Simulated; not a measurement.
# Electron–phonon scattering in CaSi3Ir (I4mm), part 2 of 3

How good a conductor is CaSi3Ir (I4mm) when only phonons scatter, and how much computing does the answer need?

DFT PBEsol, scalar-relativistic, plane waves, PAW.

So far. Step 2 (Relaxation): The largest force is now 0.0030 eV/Å and the largest stress component 0.0056 GPa. Step 3 (Tight relaxation): The largest force is now 3.6e-4 eV/Å and the largest stress component 0.0056 GPa, small enough for phonons. The relaxed cell has a = 4.171, c = 9.833 Å (conventional setting).

### Step 4. Resistivity: q 3×3×3, k 9×9×9, scattering 16×16×16

Phonons, couplings and the Boltzmann equation in one run.

File input.yaml:

```yaml
crystal:
  lattice:
    - [-2.0853641158, 2.0853641158, 4.9165838051]
    - [2.0853641158, -2.0853641158, 4.9165838051]
    - [2.0853641158, 2.0853641158, -4.9165838051]
  atoms:
    - { symbol: Ca, position: [0.999606579, 0.999606579, 0.0] }
    - { symbol: Si, position: [0.4093247903, 0.4093247903, 0.0] }
    - { symbol: Si, position: [0.2591635511, 0.7591635511, 0.5] }
    - { symbol: Si, position: [0.7591635511, 0.2591635511, 0.5] }
    - { symbol: Ir, position: [0.6468715387, 0.6468715387, 0.0] }
kpoints:
  mp_grid: { grid: [9, 9, 9] }
hamiltonian:
  xc: pbesol
scf:
  occupations: { method: methfessel_paxton, width: 0.2 }
output:
  eigenvalues: true
phonons:
  method: dfpt
  qmesh: [3, 3, 3]
  temperatures: { t_max: 1000, t_step: 50 }
  qpath:
    path:
      - [0.0, 0.0, 0.0]
      - [0.0, 0.0, 0.5]
      - [0.25, 0.25, 0.25]
      - [0.0, 0.5, 0.0]
      - [0.0, 0.0, 0.0]
      - [0.5, 0.5, -0.5]
    npoints: 6
  electrical_resistivity:
    mesh: [16, 16, 16]
    temperatures: [20.0, 50.0, 80.0, 100.0, 150.0, 200.0, 273.0, 300.0, 400.0, 500.0, 600.0, 800.0]
  superconductivity: { mesh: [16, 16, 16] }
```

Run with:

```bash
dft run input.yaml --threads 16 --pin off --max-ram 61440MiB --backend cuda --events-out ev --progress --plain --runs-dir out
```

Numbers of over 12 decimals in the logs are rounded to 6 here.

The log of the run:

```text
[...]
Crystal: 5 atoms, lattice volume = 85.524 Å³
Basis set: ecut = 420 eV, 1661 PW (Γ), exchange–correlation on 80×80×80 points (8 copies of the dense FFT grid, shifted against one another)
Bands: 25, of which v1, the nominal top of the filled ones, is band 20 counted from 1 (19 counted from 0)
Symmetry: 8 space group operations
k-points: 75 of 729 (time reversal used)
[...]
SCF iter   1: F=—  HF=-15460.674842 eV  |F-HF|=—  |Δ(HF+E_count)|=         —  Δρ=4.38e-3  dr2=2.69e-2  ethr=1.77e-3  ⟨swp⟩=7.1  Hψ=9620  notcnv=0
[...]
SCF iter   2: F=—  HF=-15460.671277 eV  |F-HF|=—  |Δ(HF+E_count)|=   3.57e-3  S|Δr|=    0.00e0  Δρ=2.62e-3  dr2=1.13e-2  ethr=6.91e-5  ⟨swp⟩=1.1  Hψ=2481  notcnv=0
[...]
SCF iter  10: F=-15460.668368 eV  HF=-15460.668368 eV  |F-HF|=3.64e-12  |Δ(HF+E_count)|=  1.82e-11  S|Δr|=    0.00e0  Δρ=7.71e-8  dr2=7.05e-12  ethr=1.00e-12  ⟨swp⟩=5.4  Hψ=8793  notcnv=0
SCF 1 converged in 10 iterations: F = -15460.668368 eV  dr2 = 7.05e-12
[...]
phonons: the bands overlap, so this run is a metal and interpolates without the dipole-dipole term. If the crystal is really an insulator or semiconductor, its LO-TO splitting is missing
[...]
NSCF: frozen V_eff on 75 k-points, pencils in batches of 32, up to order 100
[...]
NSCF: frozen V_eff on 75 k-points
[...]
DFPT response loops at q = (0, 0, 0) (fractional): preconditioner auto → Kerker (q_TF=auto, 2.394 Å⁻¹) (partly filled bands, converged f_vac=0.000); β = 1.00, the filter's whole step (`scf.mixing.beta` (0.50) is not read by the response loops under this deck's `scf.mixing.preconditioner`; to damp them name `kerker` or `kerker_dos`, under which they read `scf.mixing.beta`, and type it under 1.00, their step now; both keys bind the ground state too); Anderson in place of MSR1; while a model of the screening serves, it and β = 1 on shorter waves in the place of filter and β
[...]
SCF 2 converged in 10 iterations: F = -15460.668368 eV  dr2 = 7.05e-12
[...]
SCF converged after 10 iterations
[...]
Hall coefficient in a weak field at 50 K (a third of the trace): 3.111e-10 m³/C (as a tensor it moves by 11.7 % between the two finest meshes); by each state's relaxation time: 2.830e-10 m³/C; by a constant relaxation time: 2.301e-10 m³/C
  mean free path at 80 K (of a tensor a third of its trace): 47.5 nm by what each carries, 40.4 by the Fermi surface alone
[...]
the resistivity times a path that all electrons share, by the Fermi surface of the deck's mesh alone (a third of the trace): 1.562e-15 Ω·m²
  not converged in the mesh (λ; λ_tr; the resistivity at 20 K by 27.39 %; the resistivity at 50 K by 23.78 %; the resistivity at 80 K by 23.04 %; the resistivity at 100 K by 22.71 %; the resistivity at 150 K by 21.94 %; the resistivity at 200 K by 21.20 %; the resistivity at 273 K by 20.29 %; the resistivity at 300 K by 20.01 %; the resistivity at 400 K by 19.11 %; the resistivity at 500 K by 18.38 %; the resistivity [...]
  vibrations of 27 cells: unjudged by the run; compare a larger repeat
  the changes of the potential over all sites missed a rigid shift's by 0.00 % (the site terms' by 0.06 %)
  at the force constants' own smearing the fine mesh and the k-points of their solves give squared frequencies that differ by 3.3 % of the larger at the most, at (0.3333, -0.3333, 0.3333)
--- Superconductivity: potentials and phonons of a 3×3×3 supercell ---
           mesh         λ    ħω_log (meV)  μ* declared at (meV)
       16×16×16    0.5398          19.625               25.936
          8×8×8    0.5298          19.932               25.999
          4×4×4    0.3666          20.356               26.269
  λ by the species' shares of the modes' patterns: Ca 0.0934, Si 0.2896, Ir 0.1568
  with the Fermi level up to 54.5 meV (the hardest mode) off, states and modes as they are: density of states 0.8997 to 1.0998 /eV of one spin and cell, λ 0.5223 to 0.6381
  transition temperature on the deck's mesh (K), isotropic and anisotropic, restricted to the Fermi surface (FSR) and over the full bandwidth (FBW), and the last with the density of states resolved in a narrower window:
        μ*   McMillan   Allen–Dynes      iso. FSR      iso. FBW    aniso. FSR    aniso. FBW  narrow window
      0.08      4.701         4.840         4.324         4.342         4.470         4.499          4.495
      0.10      3.687         3.786         3.275         3.287         3.413         3.435          3.432
      0.12      2.795         2.863         2.400         2.406         2.526         2.540          2.541
      0.13      2.396         2.452         2.025         2.028         2.145         2.155          2.157
      0.14      2.031         2.077         1.691         1.691         1.804         1.810          1.813
      0.16      1.401         1.430         1.137         1.133         1.235         1.235          1.239
      0.20      0.536         0.546         0.428         0.420         0.491         0.485          0.491
  isotope coefficients −∂ln Tc/∂ln M under μ* = 0.13, the force constants as they are, of the isotropic transitions restricted to the Fermi surface and over the full bandwidth: Ca 0.032 and 0.032, Si 0.165 and 0.166, Ir 0.155 and 0.155
  gaps at the Fermi level over the full bandwidth under μ* = 0.1, 0.859 K: 0.416 to 0.753 meV
[...]
converged in the mesh: between neighbouring meshes, the two finest first, λ moves by 1.86 % and 30.80 % and the anisotropic transition temperature over the full bandwidth at μ* = 0.13 by 4.15 % and 89.31 %; converged means that the two finest part by at most 2.00 % and 5.00 %
  vibrations of 27 cells: unjudged by the run; compare a larger repeat
[...]
```

Wall time 75 s (1 × NVIDIA GB200 with 16 threads of Arm Neoverse V2, shared host); peak memory 6.2 GiB; 10 min of CPU time.

Reading the cycles: dr2 is the Hartree energy of the density residual (eV), the measure of convergence; HF is the Harris–Foulkes estimate of the energy, which meets the free energy F at convergence.

Numbers from this step:

```
zero-point energy                                                              : 0.2084 eV/cell
share of imaginary modes in the plain interpolation between solved wavevectors : 0
highest frequency, solved or plainly interpolated                              : 440 cm⁻¹
Debye temperature (second moment)                                              : 460 K
resistivity at 300 K                                                           : 29.95 μΩ cm, mean of the axes
coupling constant λ                                                            : 0.5398
density of states at the Fermi level                                           : 0.9441 states/eV a spin and cell
log mean phonon energy ħω_log                                                  : 19.63 meV
transport coupling constant λ_tr                                               : 0.5292, 0.5292, 0.5343 (xx, yy, zz)
Drude plasma energy                                                            : 4.2, 4.2, 4.845 eV (xx, yy, zz)
resistivity times mean free path                                               : 16.96, 16.96, 12.93 × 10⁻¹⁶ Ω m² (xx, yy, zz)
second-moment phonon energy ħω₂                                                : 25.94 meV
```

The Eliashberg function α²F has structure finer than the step of the table below, so its rows give means over 2 meV, whole bins alone (the curve runs from 0.213 to 54.3 meV). Peaks (meV: height): α²F 10.4: 0.221, 17.3: 0.338, 19.4: 0.357, 25.8: 0.248, 30.9: 0.735, 37.3: 0.380, 47.1: 0.647; α²F tr 10.4: 0.217, 17.3: 0.334, 19.4: 0.377, 25.8: 0.227, 30.9: 0.734, 36.9: 0.384, 47.1: 0.62.

The Eliashberg function α²F by phonon energy; means over each step:

```tsv
phonon energy (meV)	α²F	α²F tr
2	0.00156	6.5e-4
4	0.00755	0.00441
6	0.0200	0.0150
8	0.0483	0.0437
10	0.154	0.154
12	0.118	0.134
14	0.0639	0.0710
16	0.144	0.160
18	0.114	0.112
20	0.257	0.265
22	0.142	0.130
24	0.167	0.164
26	0.157	0.140
28	3.6e-4	2.6e-4
30	0.214	0.219
32	0.291	0.271
34	0.134	0.120
36	0.312	0.308
38	0.245	0.234
40	0.00886	0.00490
42	0	0
44	0.00403	0.00496
46	0.0836	0.0844
48	0.210	0.205
50	0.0926	0.0873
52	0.0648	0.0636
```

By its own test the run is not converged in the mesh. λ = 0.540 and 29.9 μΩ cm at 300 K. The run's own test puts 20 % between its two finest meshes on the component of the resistivity at 300 K that moves most, so it is not converged.

(Part 2 of 3 ends here.)

[Logs are printed without paths, hosts, clocks, repeated set-up lines and the standing remarks that a program may print on its own settings, such as how far it seeks lower states.]

[Hosts, paths, dates, database ids (printed as entryN), source tags and the programs' standing remarks are cut or masked in the printed files.]
